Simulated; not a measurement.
# Calculated records

Electron–phonon scattering in TiAl3 (I4/mmm). Symmetry: I4/mmm, No. 139, tetragonal system. The conventional cell has a = 3.845 Å, b = 3.845 Å, c = 8.621 Å, α = 90.00°, β = 90.00°, γ = 90.00°. Nearest to Ti lie 12 Al at 2.72 to 2.89 Å. Nearest to Al lie 4 Ti at 2.72 Å and 8 Al at 2.89 Å. Nearest to Al lie 8 Al at 2.72 to 2.89 Å and 4 Ti at 2.89 Å. Farther neighbours are not listed. The calculation used DFT PBE, scalar-relativistic, plane waves, PAW; PAW set soft_1, with cutoff 420 eV, 20×20×20 k-mesh, Methfessel-Paxton occupations, smearing width 0.2 eV, 28×28×28 scattering mesh, 4×4×4 q-mesh, PAW set soft 1 in one of its runs. The run is PBE, q 4×4×4, k 20×20×20, scattering 28×28×28, the coupling constant λ is 0.167 and the log mean phonon energy ħω_log is 29.2 meV. The states at the Fermi level are 0.853 states/eV/spin/cell, the resistivity at 300 K is 10.4, 10.4, 11.1 μΩ cm (xx, yy, zz) and the Drude plasma energy is 4.31, 4.31, 3.96 eV (xx, yy, zz). The resistivity times mean free path is 14.3, 14.3, 15.2 × 10⁻¹⁶ Ω m² (xx, yy, zz). The Hall coefficient at 300 K is 2.0, 2.0, 18 (field along x, y, z) × 10⁻¹¹ m³/C, the change between its two finest scattering meshes is λ 0 %, resistivity at 300 K 3 % and the time of that run is 5 min. It took 7 runs, 8.8 min in all on 1 × NVIDIA GB200 with 16 threads of Arm Neoverse V2, shared host (the runs of this entry). On the last rung that gave a resistivity at the base settings (q 4×4×4, k 20×20×20, scattering 28×28×28), TiAl3 (I4/mmm) has λ = 0.17 and a phonon-limited resistivity of 10.7 μΩ cm at 300 K. In the run quoted no mode is imaginary at the wavevectors of the 4×4×4 mesh; wavevectors off that mesh are interpolated. Only scattering by harmonic phonons counts; impurities, grain boundaries and thermal expansion are left out.

[Hosts, paths, dates, database ids (printed as entryN), source tags and the programs' standing remarks are cut or masked in the printed files.]
